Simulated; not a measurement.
# AlN (F-43m): modes against uniaxial strain along [001], part 2 of 3

Wanted: the shifts of the zone-centre modes of AlN (F-43m) with strain.

DFT PBE, scalar-relativistic, plane waves, PAW; PAW set soft_1.

So far. Step 3 (Tight relaxation): The forces vanish by symmetry and the pressure is -0.001 GPa, within the tolerances set. The cell now holds 10.67 Å³/atom.

### 4. Zone-centre response at rest

The modes at rest are the reference of the series, and the response to a field gives the dielectric tensor and the Born charges.

Input file input.yaml:

```yaml
crystal:
  lattice:
    - [0.0, 2.2012582252, 2.2012582252]
    - [2.2012582252, 0.0, 2.2012582252]
    - [2.2012582252, 2.2012582252, 0.0]
  atoms:
    - { symbol: "N", position: [0.25, 0.25, 0.25] }
    - { symbol: Al, position: [0.0, 0.0, 0.0] }
kpoints:
  mp_grid: { grid: [12, 12, 12] }
hamiltonian:
  xc: pbe
  pseudopotentials: { kind: paw, paw: { folder: soft_1 } }
scf:
  occupations: { method: fixed }
output:
  eigenvalues: true
phonons:
  method: dfpt
  dielectric: true
  rigid_motions: translations
```

On the command line:

```console
$ dft run input.yaml --threads 4 --pin off --max-ram 10240MiB --backend cpu --events-out ev --progress --plain --runs-dir out
```

Numbers of over 12 decimals in the logs are rounded to 6 here.

The log of the run:

```text
[...]
Crystal: 2 atoms, lattice volume = 21.333 Å³
Basis set: ecut = 420 eV, 411 PW (Γ), exchange–correlation on 48×48×48 points (8 copies of the dense FFT grid, shifted against one another)
Bands: 8, of which v1, the nominal top of the filled ones, is band 4 counted from 1 (3 counted from 0)
Symmetry: 24 space group operations
k-points: 280 of 1728 (irreducible under 4 space group operations, time reversal used)
[...]
SCF iter   1: F=—  HF=-925.614721 eV  |F-HF|=—  |Δ(HF+E_count)|=         —  Δρ=1.35e-1  dr2=4.82e0  ethr=3.10e-3  ⟨swp⟩=4.0  Hψ=14503  notcnv=0  defer=40
[...]
SCF iter   8: F=-924.216748 eV  HF=-924.216748 eV  |F-HF|=3.30e-12  |Δ(HF+E_count)|=   3.31e-9  Δρ=2.11e-7  dr2=4.79e-12  ethr=1.25e-12  ⟨swp⟩=6.8  Hψ=12200  notcnv=0
SCF 1 converged in 8 iterations: F = -924.216748 eV  dr2 = 4.79e-12
[...]
NSCF: frozen V_eff on 1 k-points
DFPT response loops at Γ: preconditioner auto → none (the input reference at scf.mixing.eps_inf says where Resta's filter doesn't serve); β = 0.50; Broyden in place of MSR1
SCF converged after 8 iterations
Free energy (F): -924.216748 eV
[...]
Internal energy: -924.216748 eV  (E = F + TS)
E sigma→0 (E₀):  -924.216748 eV
Fermi energy:    6.718830 eV
[...]
--- Band table (eV; the first three rows and the last of 280) ---
[...]
--- Phonons (Γ-DFPT): 2 representative perturbations + reference, on 280 of 1728 k-points (Σ response iterations 6) ---
  k mesh reduced under 4 symmetry operations, with k and −k counted as one. Each operation leaves every solved perturbation unchanged. A smaller set is not considered because the run solves the response to a homogeneous field
  ASR residual: 5.582e-5 → 0.000e0 eV/Å²; symmetrization residual: 7.698e-7 eV/Å²
  ASR residual per site (eV/Å²): 5.58e-5 4.06e-5
  Γ frequencies (cm⁻¹): 0.00 0.00 0.00 635.36 635.36 635.36
  ε∞ (high-frequency dielectric tensor):
        4.623427     0.000000    -0.000000
       -0.000000     4.623427     0.000000
       -0.000000    -0.000000     4.623427
  ε⁰ (static dielectric tensor: ions relaxed, cell fixed):
        8.647665     0.000000     0.000000
       -0.000000     8.647665     0.000000
        0.000000    -0.000000     8.647665
  ε⁰ − ε∞ (ionic part):
        4.024238    -0.000000     0.000000
       -0.000000     4.024238     0.000000
        0.000000     0.000000     4.024238
  softest optical mode at Γ: 635.36 cm⁻¹; the repairs (sum rule, projections) moved no ω² at Γ by more than (1.08 cm⁻¹)²
  Born effective charges Z* (e; rows j = field, columns β = displacement):
    site 0:
        -2.54827    0.00000   -0.00000
        -0.00000   -2.54827   -0.00000
        -0.00000    0.00000   -2.54827
    site 1:
         2.54827   -0.00000    0.00000
         0.00000    2.54827    0.00000
         0.00000    0.00000    2.54827
  Z* charge neutrality: 1.133e-5 e pre-enforcement
  k-mesh period / interband length: 37.4 Å / 1.80 Å = 20.81 at k = (0.0000, 0.0000, 0.0000), direct gap 3.981 eV — 14 or more, which is no proof of convergence
  optical modes at Γ without the LO–TO term, one row a degenerate level:
      ω (cm⁻¹)  modes    IR ((D/Å)²/amu)
        635.36      3            48.7443
  optical modes at Γ + LO–TO along q̂ = [1.0000, 0.0000, 0.0000]:
      ω (cm⁻¹)  modes    IR ((D/Å)²/amu)
        635.36      2            32.4962
        868.93      1            16.2481
  optical modes at Γ + LO–TO along q̂ = [0.0000, 1.0000, 0.0000]:
      ω (cm⁻¹)  modes    IR ((D/Å)²/amu)
        635.36      2            32.4962
        868.93      1            16.2481
  optical modes at Γ + LO–TO along q̂ = [0.0000, 0.0000, 1.0000]:
      ω (cm⁻¹)  modes    IR ((D/Å)²/amu)
        635.36      2            32.4962
        868.93      1            16.2481
```

Run time: 4.7 s. Hardware: 4 threads of Arm Neoverse V2, shared host; peak memory 0.43 GiB; 17 s of CPU time.

Numbers from this step:

- sum-rule residual before enforcement: 5.58e-5 eV/Å²
- miss of the charge sum rule: 1.13e-5 e
- point group: -43m
- highest optical mode at the zone centre (no LO-TO term): 635.4 cm⁻¹
- lowest optical zone-centre mode: 635.4 cm⁻¹
- mean high-frequency dielectric constant: 4.623
- largest Born charge (third of the trace): -2.548 e
- mean static dielectric constant: 8.648
- top of the zone-centre spectrum with the field: 868.9 cm⁻¹

Without the LO-TO term. Patterns of degenerate modes are one choice out of their space. The modes at Γ (shares of kinetic energy by element, %):

| mode | frequency (cm⁻¹) | symmetry | N % | Al % |
| --- | --- | --- | --- | --- |
| 1 | 0.0 | acoustic | 34 | 66 |
| 2 | 0.0 | acoustic | 34 | 66 |
| 3 | 0.0 | acoustic | 34 | 66 |
| 4 | 635.4 | T2 | 66 | 34 |
| 5 | 635.4 | T2 | 66 | 34 |
| 6 | 635.4 | T2 | 66 | 34 |

Displacements in mode 4 (635.4 cm⁻¹), the largest set to 1:
```
N1   0.00  1.00 -0.50
Al2  0.00 -0.52  0.26
```

Optical modes at the zone centre, without and with the macroscopic field of the longitudinal modes; each column is sorted by frequency, so a row need not hold one and the same mode. Modes with and without the field, by row:

| rank among optical modes | no field (cm⁻¹) | q along (1, 0, 0) (cm⁻¹) |
| --- | --- | --- |
| 1 | 635.4 | 635.4 |
| 2 | 635.4 | 635.4 |
| 3 | 635.4 | 868.9 |

Born charge (rows field, columns displacement) (e), principal values of the symmetric part by kind of site:

```
atom  atoms with these values    low  middle   high   mean
  N1                        1  -2.55   -2.55  -2.55  -2.55
 Al2                        1   2.55    2.55   2.55   2.55
```

In full for N1:

```
-2.55  0.00  0.00
 0.00 -2.55  0.00
 0.00  0.00 -2.55
```

High-frequency dielectric tensor:

```
4.62 0.00 0.00
0.00 4.62 0.00
0.00 0.00 4.62
```

Static dielectric tensor (ions relaxed, fixed cell):

```
8.65 0.00 0.00
0.00 8.65 0.00
0.00 0.00 8.65
```

Transverse modes. Infrared lines, with heights relative to the strongest:

```csv
position (cm⁻¹),label,relative intensity
635,T2,100
```

Before it was imposed, the acoustic sum rule was missed by 5.6e-5 eV/Å² and the charge sum rule by 1.1e-5 e. Small misses are needed for a sound result but don't prove that mesh and cutoff are converged. The lowest optical mode is real, 635 cm⁻¹.

### 5. Relaxation of a member: uniaxial strain of +4 % along [001]

The cell takes a uniaxial strain of +4 % along [001]. The strained length and the angles are held, while the rest of the cell and the atoms relax.

input.yaml, the sections that differ from step 4:

```yaml
crystal:
  lattice:
    - [0.0, 2.1796934477, 2.2893085544]
    - [2.1796934477, 0.0, 2.2893085544]
    - [2.1796934477, 2.1796934477, 0.0]
  atoms:
    - { symbol: "N", position: [0.25, 0.25, 0.25] }
    - { symbol: Al, position: [0.0, 0.0, 0.0] }
  conventional_axes: [[-1, 1, 1], [1, -1, 1], [1, 1, -1]]
output:
  forces: true
  stress: true
  eigenvalues: true
relax:
  adjacent_minimum: "off"
  f_tol: 0.001
  max_steps: 60
  cell: { stress_tol: 0.01, fix: [c, angles] }
# kpoints, hamiltonian, scf: as in step 4
# phonons: removed
```

The log of the run:

```text
[...]
Crystal: 2 atoms, lattice volume = 21.753 Å³
Basis set: ecut = 420 eV, 427 PW (Γ), exchange–correlation on 48×48×48 points (8 copies of the dense FFT grid, shifted against one another)
Bands: 8, of which v1, the nominal top of the filled ones, is band 4 counted from 1 (3 counted from 0)
Symmetry: 8 space group operations
[...]
k-points: 163 of 1728 (time reversal used)
[...]
P = ⅓ Tr σ = -2.7162 GPa (-27.162 kbar)
--- Band table (eV; the first three rows and the last of 163) ---
[...]
--- Relaxed structure (4 steps of the walk, 4 accepted, 2 SCFs on fresh bases) ---
[...]
cell:  # Å, volume = 21.6217 Å³
    - [0, 2.173088, 2.2893085544]
    - [2.173088, 0, 2.2893085544]
    - [2.173088, 2.173088, 0]
  atoms:
    - { symbol: N, position: [0.25, 0.25, 0.25] }
    - { symbol: Al, position: [0, 0, 0] }
[key lines of the parts left out:]
SCF converged after 5 iterations
Free energy (F): -924.196323 eV
Fermi energy:    6.685823 eV
```

It took 4.3 s on 4 threads; peak memory 0.33 GiB; 16 s of CPU time.

The steps of the relaxation:

| step | energy less that of the first step (eV) | largest force component (eV/Å) | pressure (GPa) | volume (Å³) |
| --- | --- | --- | --- | --- |
| 1 | 0.0000 | 0.0000 | -3.79 | 21.75 |
| 2 | -0.0005 | 0.0000 | -3.20 | 21.68 |
| 3 | -0.0007 | 0.0000 | -2.71 | 21.62 |
| 4* | -0.0005 | 0.0000 | -2.73 | 21.62 |
| 5 | -0.0005 | 0.0000 | -2.72 | 21.62 |
| 6* | -0.0005 | 0.0000 | -2.72 | 21.62 |

Relaxation steps marked * repeat the geometry before them on a plane-wave basis chosen anew for their cell, so energy and pressure can jump there.

The run keeps the 8 symmetry operations that it works with, so distortions that break them were not tested.

| conventional cell, symmetrised | before | after | change |
| --- | --- | --- | --- |
| a (Å) | 3.083 | 3.073 | -0.3 % |
| b (Å) | 3.083 | 3.073 | -0.3 % |
| c (Å) | 4.579 | 4.579 | +0.0 % |
| volume (Å³/atom) | 10.88 | 10.81 | -0.6 % |

The relaxed structure:

```xyz
2
Lattice="0.0000 2.1731 2.2893 2.1731 0.0000 2.2893 2.1731 2.1731 0.0000" Properties=species:S:1:pos:R:3 pbc="T T T"
N     1.0865    1.0865    1.1447
Al    0.0000    0.0000    0.0000
```

This step gave:

```
pressure          : -2.716 GPa
gap on the k-mesh : 3.144 eV
volume per atom   : 10.81 Å³
```

The forces vanish by symmetry.

The cell shrank by 0.6 % in volume.

### 6. Modes of this member: uniaxial strain of +4 % along [001]

The zone-centre modes follow for uniaxial strain of +4 % along [001], with the response to a field.

input.yaml, the sections that differ from step 5:

```yaml
crystal:
  lattice:
    - [0.0, 2.1730882617, 2.2893085544]
    - [2.1730882617, 0.0, 2.2893085544]
    - [2.1730882617, 2.1730882617, 0.0]
  atoms:
    - { symbol: "N", position: [0.25, 0.25, 0.25] }
    - { symbol: Al, position: [0.0, 0.0, 0.0] }
output:
  eigenvalues: true
phonons:
  method: dfpt
  dielectric: true
  rigid_motions: translations
# kpoints, hamiltonian, scf: as in step 5
# relax: removed
```

The log of the run:

```text
[...]
Crystal: 2 atoms, lattice volume = 21.622 Å³
Basis set: ecut = 420 eV, 427 PW (Γ), exchange–correlation on 48×48×48 points (8 copies of the dense FFT grid, shifted against one another)
Bands: 8, of which v1, the nominal top of the filled ones, is band 4 counted from 1 (3 counted from 0)
Symmetry: 8 space group operations
k-points: 868 of 1728 (irreducible under 1 space group operation, time reversal used)
[...]
SCF iter   1: F=—  HF=-925.562665 eV  |F-HF|=—  |Δ(HF+E_count)|=         —  Δρ=1.33e-1  dr2=4.76e0  ethr=3.10e-3  ⟨swp⟩=4.0  Hψ=44883  notcnv=0  defer=151
[...]
SCF iter   8: F=-924.196323 eV  HF=-924.196323 eV  |F-HF|=5.12e-12  |Δ(HF+E_count)|=   3.29e-9  Δρ=2.11e-7  dr2=5.10e-12  ethr=1.25e-12  ⟨swp⟩=6.9  Hψ=38153  notcnv=0
SCF 1 converged in 8 iterations: F = -924.196323 eV  dr2 = 5.10e-12
[...]
── the response to a field inside a basis, on 12×12×12 k-points: an SCF that follows is theirs, and a resumed run solves both again ──
Bands: 5, of which v1, the nominal top of the filled ones, is band 4 counted from 1 (3 counted from 0)
k-points: 468 of 1728 (irreducible under 2 space group operations, time reversal used)
[...]
Eigensolver: Dense (468 Hₖ)
SCF iter   1: F=—  HF=-924.197306 eV  |F-HF|=—  |Δ(HF+E_count)|=         —  Δρ=2.78e-4  dr2=2.17e-6  ethr=1.00e-1
[...]
SCF iter   4: F=-924.197312 eV  HF=-924.197312 eV  |F-HF|=1.74e-9  |Δ(HF+E_count)|=   2.61e-9  Δρ=4.85e-6  dr2=1.34e-9  ethr=3.74e-9
SCF 1 converged in 4 iterations: F = -924.197312 eV  dr2 = 1.34e-9
[...]
SCF converged after 8 iterations
Free energy (F): -924.196323 eV
[...]
Internal energy: -924.196323 eV  (E = F + TS)
E sigma→0 (E₀):  -924.196323 eV
Fermi energy:    6.685822 eV
[...]
--- Band table (eV; the first three rows and the last of 868) ---
[...]
k mesh reduced under 1 symmetry operation, with k and −k counted as one. Each operation leaves every solved perturbation unchanged. A smaller set is not considered because the run solves the response to a homogeneous field
  ASR residual: 8.493e-5 → 0.000e0 eV/Å²; symmetrization residual: 9.478e-7 eV/Å²
  ASR residual per site (eV/Å²): 8.49e-5 3.67e-5
  Γ frequencies (cm⁻¹): 0.00 0.00 0.00 613.16 613.16 634.03
  ε∞ (high-frequency dielectric tensor):
        4.671998     0.000000     0.000000
        0.000000     4.671998     0.000000
        0.000000     0.000000     4.661611
  ε⁰ (static dielectric tensor: ions relaxed, cell fixed):
        8.910832     0.000000     0.000000
        0.000000     8.910832     0.000000
        0.000000     0.000000     8.768338
  ε⁰ − ε∞ (ionic part):
        4.238834    -0.000000     0.000000
       -0.000000     4.238834     0.000000
        0.000000     0.000000     4.106726
[...]
Born effective charges Z* (e; rows j = field, columns β = displacement):
    site 0:
        -2.54101    0.00000    0.00000
         0.00000   -2.54101   -0.00000
        -0.00000   -0.00000   -2.58620
    site 1:
         2.54101    0.00000   -0.00000
         0.00000    2.54101    0.00000
         0.00000    0.00000    2.58620
  Z* charge neutrality: 5.120e-4 e pre-enforcement
  solved inside a basis spanned on kpoints, on 12×12×12 k-points, its susceptibility summed on 16×16×16: ε∞ is read to err by 1.2e-2, Z* by 8.9e-3 e (field_mesh: kpoints solves on kpoints); Z* is corrected for what the basis lacks
  optical modes at Γ without the LO–TO term, one row a degenerate level:
      ω (cm⁻¹)  modes    IR ((D/Å)²/amu)
        613.16      2            32.3114
        634.03      1            16.7355
  optical modes at Γ + LO–TO along q̂ = [1.0000, 0.0000, 0.0000]:
      ω (cm⁻¹)  modes    IR ((D/Å)²/amu)
        613.16      1            16.1557
        634.03      1            16.7355
        846.80      1            16.1557
  optical modes at Γ + LO–TO along q̂ = [0.0000, 1.0000, 0.0000]:
      ω (cm⁻¹)  modes    IR ((D/Å)²/amu)
        613.16      1            16.1557
        634.03      1            16.7355
        846.80      1            16.1557
  optical modes at Γ + LO–TO along q̂ = [0.0000, 0.0000, 1.0000]:
      ω (cm⁻¹)  modes    IR ((D/Å)²/amu)
        613.16      2            32.3114
        869.56      1            16.7355
```

Run time: 27 s. Hardware: 4 threads; peak memory 0.93 GiB; 1.7 min of CPU time.

This step gave:

- sum-rule residual before enforcement: 8.49e-5 eV/Å²
- miss of the charge sum rule: 5.12e-4 e
- estimated error of the dielectric tensor: 0.01184
- estimated error of the Born charges: 0.008916 e
- point group: -42m
- highest optical mode at the zone centre (no LO-TO term): 634.0 cm⁻¹
- lowest optical zone-centre mode: 613.2 cm⁻¹
- mean high-frequency dielectric constant: 4.669
- largest Born charge (third of the trace): -2.556 e
- mean static dielectric constant: 8.863
- top of the zone-centre spectrum with the field: 869.6 cm⁻¹

Without the LO-TO term. Patterns of degenerate modes are one choice out of their space. The modes at Γ (shares of kinetic energy by element, %):

```
mode  frequency (cm⁻¹)  symmetry  N %  Al %
   1               0.0  acoustic   34    66
   2               0.0  acoustic   34    66
   3               0.0  acoustic   34    66
   4             613.2         E   66    34
   5             613.2         E   66    34
   6             634.0        B2   66    34
```

Transverse modes. Infrared lines, with heights relative to the strongest:

| position (cm⁻¹) | label | relative intensity |
| --- | --- | --- |
| 613 | E | 100 |
| 634 | B2 | 52 |

Without the LO-TO term the lowest optical mode is real, 613 cm⁻¹, and the highest lies at 634.0 cm⁻¹.

### 7. Relaxation of a member: uniaxial strain of -4 % along [001]

The cell takes a uniaxial strain of -4 % along [001]. The strained length and the angles are held, while the rest of the cell and the atoms relax.

input.yaml, the sections that differ from step 6:

```yaml
crystal:
  lattice:
    - [0.0, 2.2252483124, 2.113207896]
    - [2.2252483124, 0.0, 2.113207896]
    - [2.2252483124, 2.2252483124, 0.0]
  atoms:
    - { symbol: "N", position: [0.25, 0.25, 0.25] }
    - { symbol: Al, position: [0.0, 0.0, 0.0] }
  conventional_axes: [[-1, 1, 1], [1, -1, 1], [1, 1, -1]]
output:
  forces: true
  stress: true
  eigenvalues: true
relax:
  adjacent_minimum: "off"
  f_tol: 0.001
  max_steps: 60
  cell: { stress_tol: 0.01, fix: [c, angles] }
# kpoints, hamiltonian, scf: as in step 6
# phonons: removed
```

The log of the run:

```text
[...]
Crystal: 2 atoms, lattice volume = 20.928 Å³
Basis set: ecut = 420 eV, 395 PW (Γ), exchange–correlation on 48×48×48 points (8 copies of the dense FFT grid, shifted against one another)
Bands: 8, of which v1, the nominal top of the filled ones, is band 4 counted from 1 (3 counted from 0)
Symmetry: 8 space group operations
[...]
k-points: 163 of 1728 (time reversal used)
[...]
P = ⅓ Tr σ = 2.0273 GPa (20.273 kbar)
--- Band table (eV; the first three rows and the last of 163) ---
[...]
--- Relaxed structure (4 steps of the walk, 4 accepted, 2 SCFs on fresh bases) ---
[...]
cell:  # Å, volume = 21.0876 Å³
    - [0, 2.233714, 2.113207896]
    - [2.233714, 0, 2.113207896]
    - [2.233714, 2.233714, 0]
  atoms:
    - { symbol: N, position: [0.25, 0.25, 0.25] }
    - { symbol: Al, position: [0, 0, 0] }
[key lines of the parts left out:]
SCF converged after 5 iterations
Free energy (F): -924.199307 eV
Fermi energy:    6.988545 eV
```

Run time: 4.1 s. Hardware: 4 threads; peak memory 0.33 GiB; 15 s of CPU time.

Relaxation path:

```
step  energy less that of the first step (eV)  largest force component (eV/Å)  pressure (GPa)  volume (Å³)
   1                                   0.0000                          0.0000            3.61        20.93
   2                                  -0.0005                          0.0000            2.82        21.01
   3                                  -0.0006                          0.0000            2.04        21.08
  4*                                  -0.0009                          0.0000            2.06        21.08
   5                                  -0.0009                          0.0000            2.03        21.09
  6*                                  -0.0009                          0.0000            2.03        21.09
```

Relaxation steps marked * repeat the geometry before them on a plane-wave basis chosen anew for their cell, so energy and pressure can jump there.

Forces are held to the 8 operations that the run works with; a distortion that breaks them can't arise in this run.

```
conventional cell, symmetrised  before  after  change
                         a (Å)   3.147  3.159  +0.4 %
                         b (Å)   3.147  3.159  +0.4 %
                         c (Å)   4.226  4.226  -0.0 %
              volume (Å³/atom)   10.46  10.54  +0.8 %
```

The relaxed structure:

```xyz
2
Lattice="0.0000 2.2337 2.1132 2.2337 0.0000 2.1132 2.2337 2.2337 0.0000" Properties=species:S:1:pos:R:3 pbc="T T T"
N     1.1169    1.1169    1.0566
Al    0.0000    0.0000    0.0000
```

This step gave:

| Item | Value |
| --- | --- |
| pressure | 2.027 GPa |
| gap on the k-mesh | 3.040 eV |
| volume per atom | 10.54 Å³ |

The forces vanish by symmetry.

(Continued in part 3 of 3.)

[Logs are printed without paths, hosts, clocks, repeated set-up lines and the standing remarks that a program may print on its own settings, such as how far it seeks lower states.]

[Hosts, paths, dates, database ids (printed as entryN), source tags and the programs' standing remarks are cut or masked in the printed files.]
